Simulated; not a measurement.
# Polarisability and absorbance of two-dimensional Ti2CF2 (model structure)

Wanted: the polarisability per area and the absorbance of a Ti2CF2 (model structure) sheet. The cell was made here by substitution or stacking, whether or not such a phase is known.

Method: DFT, PBE, plane-wave PAW, default files, scalar-relativistic, independent-particle optical response without local fields.

**1. Starting point**

The cell holds 5 atoms: 2 Ti, 2 F and 1 C. Cell: a = 2.797 Å, b = 2.797 Å, c = 33.401 Å, α = 90.0°, β = 90.0°, γ = 120.0°. All Cl replaced by F in a single layer of Ti2CCl2. Vacuum lies along c. The height across the vacuum is the one that the program set for its solve, not the one typed.

**2. Relaxation**

The structure was built or cut out here, so it is relaxed before any spectrum is computed.

This step: DFT, PBE, plane-wave PAW, default files, scalar-relativistic, relaxation.

Input file input.yaml:

```yaml
crystal:
  lattice:
    - [2.79723314, 0.0, 0.0]
    - [-1.39861657, 2.42247496, 0.0]
    - [0.0, 0.0, 21.54955126]
  atoms:
    - { symbol: Ti, position: [0.0, 0.0, 0.54366891] }
    - { symbol: Ti, position: [0.66666667, 0.33333333, 0.45633109] }
    - { symbol: F, position: [0.0, 0.0, 0.38862038] }
    - { symbol: F, position: [0.66666667, 0.33333333, 0.61137962] }
    - { symbol: C, position: [0.33333333, 0.66666667, 0.5] }
  periodic: [true, true, false]
kpoints:
  mp_grid: { grid: [11, 11, 1] }
scf:
  occupations: { method: fermi_dirac, width: 0.05 }
hamiltonian:
  xc: pbe
  pseudopotentials: { kind: paw }
output:
  forces: true
  stress: true
relax:
  f_tol: 0.02
  max_steps: 50
  cell: {}
```

The run is started by

```console
dft run input.yaml --threads 4 --pin off --max-ram 8192MiB --backend cpu --events-out ev --progress --plain --runs-dir out
```

Numbers of over 12 decimals in the logs are rounded to 6 here.

Output:

```text
Warning: crystal.periodic: the lattice vector that does not repeat stood 0.000° off the slab's normal, 21.550 Å along it as the deck builds it. The run solves the slab on a vector along the normal, 33.401 Å long, with every atom where it was (on the deck's vector they left 16.75 Å outside them, and the widest stretch free of ions among them is 1.46 Å). A fractional position that the run reports is one of the run's ce [...]
crystal.periodic: the lattice vector that does not repeat stood 0.000° off the slab's normal, 21.550 Å along it as the deck builds it. The run solves the slab on a vector along the normal, 33.401 Å long, with every atom where it was (on the deck's vector they left 16.75 Å outside them, and the widest stretch free of ions among them is 1.46 Å). A fractional position that the run reports is one of the run's cell, which [...]
Engine: dft, x86_64-unknown-linux-gnu
Pseudopotentials: kind: paw
Pseudopotential: Ti, paw, valence charge 12, recommended cutoff 420 eV (normal), Ti.paw
Pseudopotential: F, paw, valence charge 7, recommended cutoff 420 eV (normal), F.paw
Pseudopotential: C, paw, valence charge 4, recommended cutoff 420 eV (normal), C.paw
Functional definition: PBE
  parameter kappa = 0.804
  parameter beta = 0.066725
  exchange = pbe_x(kappa = kappa, mu = beta*pi^2/3)
  correlation = pbe_c(beta = beta)
Crystal: 5 atoms, lattice volume = 226.331 Å³
Basis set: ecut = 420 eV, 4479 PW (Γ), exchange–correlation on 40×40×450 points (8 copies of the dense FFT grid, shifted against one another)
Bands: 26, of which v1, the nominal top of the filled ones, is band 21 counted from 1 (20 counted from 0)
Symmetry: 12 space group operations
Space group: P-3m1 (ITA 164), of the structure as read, at distance tolerance 6.1e-5 Å
k-points: 16 of 121
Non-local potential: Ti, projectors of the file, l = 0: 3, l = 1: 2, l = 2: 3, l = 3: 1
Non-local potential: F, projectors of the file, l = 0: 2, l = 1: 2, l = 2: 1
Non-local potential: C, projectors of the file, l = 0: 2, l = 1: 2, l = 2: 1
PAW form: soft (Blöchl's): semilocal exchange-correlation on the pseudo side does not see the compensation charge
PAW one-centre angular grid: Ti, 590 points (default); XC on 64 Gauss nodes
PAW one-centre angular grid: F, 110 points (default); XC on 64 Gauss nodes
PAW one-centre angular grid: C, 110 points (default); XC on 64 Gauss nodes
Initial density: superposition of atomic densities (neutral atoms: chi_scale 0, normalization atom), corrected by the library's trained network
Initial wavefunctions: pseudopotential atomic-orbital guess
Functional: x = pbe(κ = 0.804, μ = 0.219515), c = pbe(β = 0.066725)
SCF iter   1: F=—  HF=-6868.788849 eV  |F-HF|=—  |Δ(HF+E_count)|=         —  Δρ=4.49e-3  dr2=1.19e-1  ethr=1.77e-3  ⟨swp⟩=11.7  Hψ=3097  notcnv=0
preconditioner: auto → LDOS  [metal: Δε(μ)=0.058 eV  Ē_g=10.369 eV  σ=0.050 eV  W_gap=0.27  n_scr=20 (ndim 8)  ℏωp=12.6 eV  f_vac=0.776  D(μ)=1.73/eV (n_scr^D=12)  β→1.0]
SCF iter   2: F=—  HF=-6868.768178 eV  |F-HF|=—  |Δ(HF+E_count)|=   2.07e-2  Δρ=1.69e-3  dr2=8.50e-3  ethr=2.83e-4  ⟨swp⟩=3.9  Hψ=1021  notcnv=0  defer=4
SCF iter   3: F=—  HF=-6868.766363 eV  |F-HF|=—  |Δ(HF+E_count)|=   1.81e-3  Δρ=4.70e-4  dr2=3.39e-4  ethr=2.02e-5  ⟨swp⟩=3.9  Hψ=1054  notcnv=0  defer=4
SCF iter   4: F=—  HF=-6868.766327 eV  |F-HF|=—  |Δ(HF+E_count)|=   3.64e-5  Δρ=2.33e-4  dr2=1.08e-4  ethr=8.06e-7  ⟨swp⟩=3.6  Hψ=1036  notcnv=0  defer=4
SCF iter   5: F=—  HF=-6868.766306 eV  |F-HF|=—  |Δ(HF+E_count)|=   2.14e-5  Δρ=5.63e-5  dr2=4.68e-6  ethr=2.57e-7  ⟨swp⟩=3.2  Hψ=803  notcnv=0  defer=4
SCF iter   6: F=—  HF=-6868.766282 eV  |F-HF|=—  |Δ(HF+E_count)|=   2.33e-5  Δρ=1.05e-5  dr2=1.47e-7  ethr=1.11e-8  ⟨swp⟩=3.5  Hψ=955  notcnv=0  defer=4
SCF iter   7: F=-6868.766283 eV  HF=-6868.766283 eV  |F-HF|=8.29e-8  |Δ(HF+E_count)|=   5.05e-7  Δρ=4.41e-6  dr2=3.19e-8  ethr=2.38e-10  ⟨swp⟩=8.1  Hψ=2281  notcnv=0
SCF 1 converged in 7 iterations: F = -6868.766283 eV  dr2 = 3.19e-8
  greatest PAW one-centre occupation: 0.999 electrons in one spin orbital (limit 2), on the Ti atom at site 1 (counted from 0), in its partial waves of l = 0
relax step   1: F+E_penalty+E_count = -6868.76628293 eV  Δ(F+E_penalty+E_count) = +0.000e0 eV  max|allowed force component| = 1.203e1 eV/Å  Δτ_max = 0.0000 Å  P = +51.949 N/m  Ω = 226.331 Å³  fix = [c, alpha, beta]  reactions: c +0.000 N/m  (7 SCF iters, dr2 threshold 1.00e-7 eV, accepted)
Crystal: 5 atoms, lattice volume = 249.341 Å³
Basis set: ecut = 420 eV, 4803 PW (Γ), exchange–correlation on 40×40×450 points (8 copies of the dense FFT grid, shifted against one another)
Initial density: handed on by an earlier stage of this run
Initial wavefunctions: those handed on with the density
SCF iter   1: F=—  HF=-6872.173555 eV  |F-HF|=—  |Δ(HF+E_count)|=         —  Δρ=2.04e-2  dr2=1.35e0  ethr=3.10e-3  ⟨swp⟩=18.5  Hψ=3243  notcnv=0
preconditioner: auto → LDOS  [metal: Δε(μ)=0.050 eV  Ē_g=10.629 eV  σ=0.050 eV  W_gap=0.23  n_scr=20 (ndim 8)  ℏωp=12.0 eV  f_vac=0.782  D(μ)=1.47/eV (n_scr^D=10)  β→1.0]
SCF iter   2: F=—  HF=-6872.679028 eV  |F-HF|=—  |Δ(HF+E_count)|=   5.05e-1  Δρ=3.21e-2  dr2=3.52e0  ethr=3.10e-3  ⟨swp⟩=3.9  Hψ=1122  notcnv=0  defer=4  recentre
SCF iter   3: F=—  HF=-6871.878015 eV  |F-HF|=—  |Δ(HF+E_count)|=   8.01e-1  Δρ=3.59e-3  dr2=3.50e-2  ethr=3.10e-3  ⟨swp⟩=3.6  Hψ=1047  notcnv=0  defer=4
SCF iter   4: F=—  HF=-6871.878068 eV  |F-HF|=—  |Δ(HF+E_count)|=   5.28e-5  Δρ=9.59e-4  dr2=1.11e-3  ethr=8.34e-5  ⟨swp⟩=3.1  Hψ=1121  notcnv=0  defer=4
SCF iter   5: F=—  HF=-6871.877549 eV  |F-HF|=—  |Δ(HF+E_count)|=   5.19e-4  Δρ=2.24e-4  dr2=5.13e-5  ethr=2.65e-6  ⟨swp⟩=3.0  Hψ=996  notcnv=0  defer=4
SCF iter   6: F=—  HF=-6871.877482 eV  |F-HF|=—  |Δ(HF+E_count)|=   6.74e-5  Δρ=1.58e-4  dr2=4.25e-5  ethr=1.22e-7  ⟨swp⟩=3.9  Hψ=1034  notcnv=0  defer=4
SCF iter   7: F=—  HF=-6871.877470 eV  |F-HF|=—  |Δ(HF+E_count)|=   1.16e-5  Δρ=2.92e-5  dr2=1.24e-6  ethr=1.01e-7  ⟨swp⟩=3.8  Hψ=966  notcnv=0  defer=4
SCF iter   8: F=-6871.877471 eV  HF=-6871.877471 eV  |F-HF|=4.04e-7  |Δ(HF+E_count)|=   8.64e-7  Δρ=1.17e-5  dr2=1.97e-7  ethr=1.19e-9  ⟨swp⟩=7.8  Hψ=2206  notcnv=0
SCF 2 converged in 8 iterations: F = -6871.877471 eV  dr2 = 1.97e-7
relax step   2: F+E_penalty+E_count = -6871.87747138 eV  Δ(F+E_penalty+E_count) = -3.111e0 eV  max|allowed force component| = 3.471e0 eV/Å  Δτ_max = 0.1127 Å  P = +16.394 N/m  Ω = 249.341 Å³  energy of the carried Pulay correction = -1.837e-2 eV  fix = [c, alpha, beta]  reactions: c +0.000 N/m  (8 SCF iters, dr2 threshold 5.00e-7 eV, accepted)
Crystal: 5 atoms, lattice volume = 258.298 Å³
Basis set: ecut = 420 eV, 4923 PW (Γ), exchange–correlation on 40×40×450 points (8 copies of the dense FFT grid, shifted against one another)
iter 1 solved again at ethr=5.40e-4 eV; its pass at ethr=3.10e-3 eV (dr2=2.27e-1 eV) is discarded
SCF iter   1: F=—  HF=-6872.366388 eV  |F-HF|=—  |Δ(HF+E_count)|=         —  Δρ=8.04e-3  dr2=2.35e-1  ethr=5.40e-4  ⟨swp⟩=2.1  Hψ=3472  notcnv=0  defer=1
preconditioner: auto → LDOS  [insulator: Δε(μ)=0.138 eV  Ē_g=7.591 eV  σ=0.050 eV  W_gap=0.58  n_scr=20 (ndim 8)  ℏωp=10.8 eV  f_vac=0.780  D(μ)=1.21/eV (n_scr^D=8)  ε∞_Penn≈3.0  β→1.0]
SCF iter   2: F=—  HF=-6872.495519 eV  |F-HF|=—  |Δ(HF+E_count)|=   1.29e-1  Δρ=1.45e-2  dr2=8.26e-1  ethr=5.40e-4  ⟨swp⟩=3.9  Hψ=979  notcnv=0  recentre
SCF iter   3: F=—  HF=-6872.318223 eV  |F-HF|=—  |Δ(HF+E_count)|=   1.77e-1  Δρ=1.66e-3  dr2=8.22e-3  ethr=5.40e-4  ⟨swp⟩=3.8  Hψ=1055  notcnv=0  defer=3
SCF iter   4: F=—  HF=-6872.318061 eV  |F-HF|=—  |Δ(HF+E_count)|=   1.62e-4  Δρ=4.16e-4  dr2=2.36e-4  ethr=1.96e-5  ⟨swp⟩=3.0  Hψ=881  notcnv=0  defer=3
SCF iter   5: F=—  HF=-6872.317878 eV  |F-HF|=—  |Δ(HF+E_count)|=   1.83e-4  Δρ=9.95e-5  dr2=1.41e-5  ethr=5.61e-7  ⟨swp⟩=3.2  Hψ=892  notcnv=0  defer=3
SCF iter   6: F=—  HF=-6872.317890 eV  |F-HF|=—  |Δ(HF+E_count)|=   1.20e-5  Δρ=7.92e-5  dr2=9.90e-6  ethr=3.35e-8  ⟨swp⟩=3.7  Hψ=1013  notcnv=0  defer=3
SCF iter   7: F=-6872.317887 eV  HF=-6872.317887 eV  |F-HF|=3.07e-7  |Δ(HF+E_count)|=   3.02e-6  Δρ=1.51e-5  dr2=4.17e-7  ethr=1.19e-9  ⟨swp⟩=6.0  Hψ=2593  notcnv=0
SCF 3 converged in 7 iterations: F = -6872.317887 eV  dr2 = 4.17e-7
relax step   3: F+E_penalty+E_count = -6872.31788729 eV  Δ(F+E_penalty+E_count) = -4.404e-1 eV  max|allowed force component| = 9.743e-1 eV/Å  Δτ_max = 0.0606 Å  P = +5.934 N/m  Ω = 258.298 Å³  energy of the carried Pulay correction = -2.505e-2 eV  fix = [c, alpha, beta]  reactions: c +0.000 N/m  (7 SCF iters, dr2 threshold 5.00e-7 eV, accepted)
[...]
relax step   4: F+E_penalty+E_count = -6872.37663461 eV  Δ(F+E_penalty+E_count) = -5.875e-2 eV  max|allowed force component| = 8.779e-2 eV/Å  Δτ_max = 0.0354 Å  P = -1.056 N/m  Ω = 265.959 Å³  energy of the carried Pulay correction = -3.057e-2 eV  fix = [c, alpha, beta]  reactions: c -0.000 N/m  (8 SCF iters, dr2 threshold 5.00e-7 eV, accepted)
[...]
relax step   5: F+E_penalty+E_count = -6872.37940392 eV  Δ(F+E_penalty+E_count) = -2.769e-3 eV  max|allowed force component| = 6.890e-3 eV/Å  Δτ_max = 0.0081 Å  P = -0.023 N/m  Ω = 264.841 Å³  energy of the carried Pulay correction = -2.978e-2 eV  fix = [c, alpha, beta]  reactions: c -0.000 N/m  (5 SCF iters, dr2 threshold 5.00e-7 eV, accepted)
[...]
relax step   6: F+E_penalty+E_count = -6872.47530220 eV  Δ(F+E_penalty+E_count) = -9.590e-2 eV  max|allowed force component| = 1.441e-2 eV/Å  Δτ_max = 0.0000 Å  P = +2.324 N/m  Ω = 264.841 Å³  fix = [c, alpha, beta]  reactions: c +0.000 N/m  stress off target by 2.32e0 N/m on what of the cell is left free  SCF on the basis re-selected at this cell (its energy is not comparable with the rows above)  (9 SCF iters)
[...]
relax step   7: F+E_penalty+E_count = -6872.48105734 eV  Δ(F+E_penalty+E_count) = -5.755e-3 eV  max|allowed force component| = 6.473e-2 eV/Å  Δτ_max = 0.0236 Å  P = +0.087 N/m  Ω = 269.986 Å³  energy of the carried Pulay correction = -3.970e-3 eV  fix = [c, alpha, beta]  reactions: c +0.000 N/m  (7 SCF iters, dr2 threshold 5.00e-7 eV, accepted)
[...]
relax step   8: F+E_penalty+E_count = -6872.48185473 eV  Δ(F+E_penalty+E_count) = -7.974e-4 eV  max|allowed force component| = 7.490e-3 eV/Å  Δτ_max = 0.0099 Å  P = -0.027 N/m  Ω = 269.701 Å³  energy of the carried Pulay correction = -3.731e-3 eV  fix = [c, alpha, beta]  reactions: c -0.000 N/m  (5 SCF iters, dr2 threshold 2.62e-7 eV, accepted)
iter 1 solved again at ethr=1.74e-8 eV; its pass at ethr=3.10e-3 eV (dr2=7.32e-6 eV) is discarded
SCF iter   1: F=—  HF=-6872.484599 eV  |F-HF|=—  |Δ(HF+E_count)|=         —  Δρ=1.10e-4  dr2=3.51e-6  ethr=1.74e-8  ⟨swp⟩=7.7  Hψ=4825  notcnv=0
preconditioner: auto → LDOS  [insulator: Δε(μ)=0.114 eV  Ē_g=7.375 eV  σ=0.050 eV  W_gap=0.50  n_scr=20 (ndim 8)  ℏωp=10.6 eV  f_vac=0.781  D(μ)=1.35/eV (n_scr^D=10)  ε∞_Penn≈3.1  β→1.0]
SCF iter   2: F=—  HF=-6872.485613 eV  |F-HF|=—  |Δ(HF+E_count)|=   1.01e-3  Δρ=6.37e-5  dr2=6.19e-6  ethr=8.36e-9  ⟨swp⟩=3.7  Hψ=828  notcnv=0
SCF iter   3: F=—  HF=-6872.485611 eV  |F-HF|=—  |Δ(HF+E_count)|=   1.48e-6  Δρ=2.14e-5  dr2=8.42e-7  ethr=8.36e-9  ⟨swp⟩=2.9  Hψ=737  notcnv=0
SCF iter   4: F=—  HF=-6872.485611 eV  |F-HF|=—  |Δ(HF+E_count)|=   1.86e-7  Δρ=4.99e-6  dr2=4.95e-8  ethr=2.00e-9  ⟨swp⟩=2.4  Hψ=683  notcnv=0
SCF iter   5: F=—  HF=-6872.485611 eV  |F-HF|=—  |Δ(HF+E_count)|=   1.76e-7  Δρ=7.29e-7  dr2=1.30e-9  ethr=1.18e-10  ⟨swp⟩=3.0  Hψ=791  notcnv=0
SCF iter   6: F=—  HF=-6872.485611 eV  |F-HF|=—  |Δ(HF+E_count)|=   2.51e-7  Δρ=1.56e-7  dr2=4.64e-11  ethr=3.10e-12  ⟨swp⟩=3.6  Hψ=963  notcnv=0
SCF iter   7: F=-6872.485611 eV  HF=-6872.485611 eV  |F-HF|=5.33e-10  |Δ(HF+E_count)|=  6.13e-10  Δρ=3.60e-8  dr2=1.63e-12  ethr=1.00e-12  ⟨swp⟩=10.2  Hψ=2875  notcnv=0
SCF 9 converged in 7 iterations: F = -6872.485611 eV  dr2 = 1.63e-12
relax step   9: F+E_penalty+E_count = -6872.48561118 eV  Δ(F+E_penalty+E_count) = -3.756e-3 eV  max|allowed force component| = 6.964e-3 eV/Å  Δτ_max = 0.0000 Å  P = +0.010 N/m  Ω = 269.701 Å³  fix = [c, alpha, beta]  reactions: c +0.000 N/m  stress off target by 9.90e-3 N/m on what of the cell is left free  SCF on the basis re-selected at this cell (its energy is not comparable with the rows above)  (7 SCF iters)
basis re-selected at this cell: Δ(F+E_penalty+E_count) = -3.756e-3 eV, ΔP = +0.037 N/m vs the last step (what re-selecting the basis moved, of the pressure what is left beyond the Pulay correction that the steps carried, after the strain that the cell walked since its last selection, with what the two solves' SCF thresholds leave and, on support functions, any second-order correction that the steps lacked; it is no m [...]
SCF converged after 7 iterations
Free energy (F): -6872.485611 eV
Harris-Foulkes:  -6872.485611 eV  (|F-HF|=5.33e-10)
Internal energy: -6872.473797 eV  (E = F + TS)
E sigma→0 (E₀):  -6872.479704 eV
Entropy (-TS):   -0.011814 eV (-2.363 meV/atom)
Fermi energy:    -4.779454 eV
--- Per-component energies (eV) ---
  E_band       = -1065.497273
  E_kinetic    = 1050.396544
  E_local      = -129516.180900  (includes V_loc(G=0)·N_el)
  E_nonlocal   = 187.015394
  E_hartree    = 64101.625502
  E_xc         = -405.436228
  E_vxc        = -511.870453  (∫ρ·V_xc dr)
  E_paw        = -2593.885884  (= ΣΔE_a)
  E_vpaw       = -478.113144  (= ΣTr[D̂ρ^β])
  E_aug_tail   = 0.004364  (compensation charges beyond the density's cutoff)
  E_ewald      = 60303.987412
  E_smearing   = -0.011814  (= −TS)
  E_closure    = 0.000000  (closes the sum)
  Σ components = -6872.485611   (vs F -6872.485611, Δ=0.00e0)
--- Forces (eV/Å), atoms counted from 1 ---
  atom   1  Ti     0.00000000     0.00000000     0.00101821
  atom   2  Ti     0.00000000    -0.00000000    -0.00101821
  atom   3  F      0.00000000     0.00000000     0.00696391
  atom   4  F      0.00000000    -0.00000000    -0.00696391
  atom   5  C      0.00000000     0.00000000     0.00000000
  max |Σ_I F_I| component: 1.85e-17 eV/Å
--- 2D stress c σ (N/m, compression-positive) ---
        0.009896       0.000000       0.000000
        0.000000       0.009896       0.000000
        0.000000       0.000000       0.000000
  P = ½ c Tr σ = 0.0099 N/m
--- Relaxed structure (7 steps of the walk, 7 accepted, 2 SCFs on fresh bases) ---
  F+E_penalty+E_count = -6872.48561118 eV   max|allowed force component| = 6.964e-3 eV/Å   (the final SCF, on the basis selected at the relaxed cell)
  cell:  # Å, volume = 269.7005 Å³
    - [3.053498, 0, 0]
    - [-1.526749, 2.644407, 0]
    - [0, 0, 33.400723]
  atoms:
    - { symbol: Ti, position: [4.810966401440582e-18, -1.2952602009105532e-17, 0.356666] }
    - { symbol: Ti, position: [0.666667, 0.333333, 0.288516] }
    - { symbol: F, position: [4.810966401440593e-18, -1.2952602009105542e-17, 0.251003] }
    - { symbol: F, position: [0.666667, 0.333333, 0.394180] }
    - { symbol: C, position: [0.333333, 0.666667, 0.322591] }
```

Wall time 13 s (4 threads of AMD EPYC 7R13 (Zen 3), shared host); peak memory 0.71 GiB; 45 s of CPU time.

With the open boundary the program solves in a cell lengthened to 33.4 Å along the normal; volumes below are of that cell.

Relaxation path:

```
step  energy less that of the first step (eV)  largest force component (eV/Å)  volume (Å³)
   1                                   0.0000                         12.0308       226.33
   2                                  -3.1112                          3.4714       249.34
   3                                  -3.5516                          0.9743       258.30
   4                                  -3.6104                          0.0878       265.96
   5                                  -3.6131                          0.0069       264.84
  6*                                  -3.7090                          0.0144       264.84
   7                                  -3.7148                          0.0647       269.99
   8                                  -3.7156                          0.0075       269.70
  9*                                  -3.7193                          0.0070       269.70
```

Relaxation steps marked * repeat the geometry before them on a plane-wave basis chosen anew for their cell, so energy and pressure can jump there.

Forces are held to the 12 operations that the run works with; a distortion that breaks them can't arise in this run.

```
cell as run  before  after  change
      a (Å)   2.797  3.053  +9.2 %
      b (Å)   2.797  3.053  +9.2 %
```

The atoms that moved most (Å, along periodic axes as changes of fractional coordinates times the final cell, across vacuum about the mean position):

```
atom     dx     dy      dz  length
 Ti1  0.000  0.000   0.197   0.197
 Ti2  0.000  0.000  -0.197   0.197
  F3  0.000  0.000   0.009   0.009
  F4  0.000  0.000  -0.009   0.009
```

The relaxed structure:

```xyz
5
Lattice="3.0535 0.0000 0.0000 -1.5267 2.6444 0.0000 0.0000 0.0000 33.4007" Properties=species:S:1:pos:R:3
Ti    0.0000    0.0000   11.9129
Ti    1.5267    0.8815    9.6367
F     0.0000    0.0000    8.3837
F     1.5267    0.8815   13.1659
C     0.0000    1.7629   10.7748
```

The relaxation ends with a largest force component of 0.0070 eV/Å.

(Part 1 of 2 ends here.)

[Logs are printed without paths, hosts, clocks, repeated set-up lines and the standing remarks that a program may print on its own settings, such as how far it seeks lower states.]

[Hosts, paths, dates, database ids (printed as entryN), source tags and the programs' standing remarks are cut or masked in the printed files.]
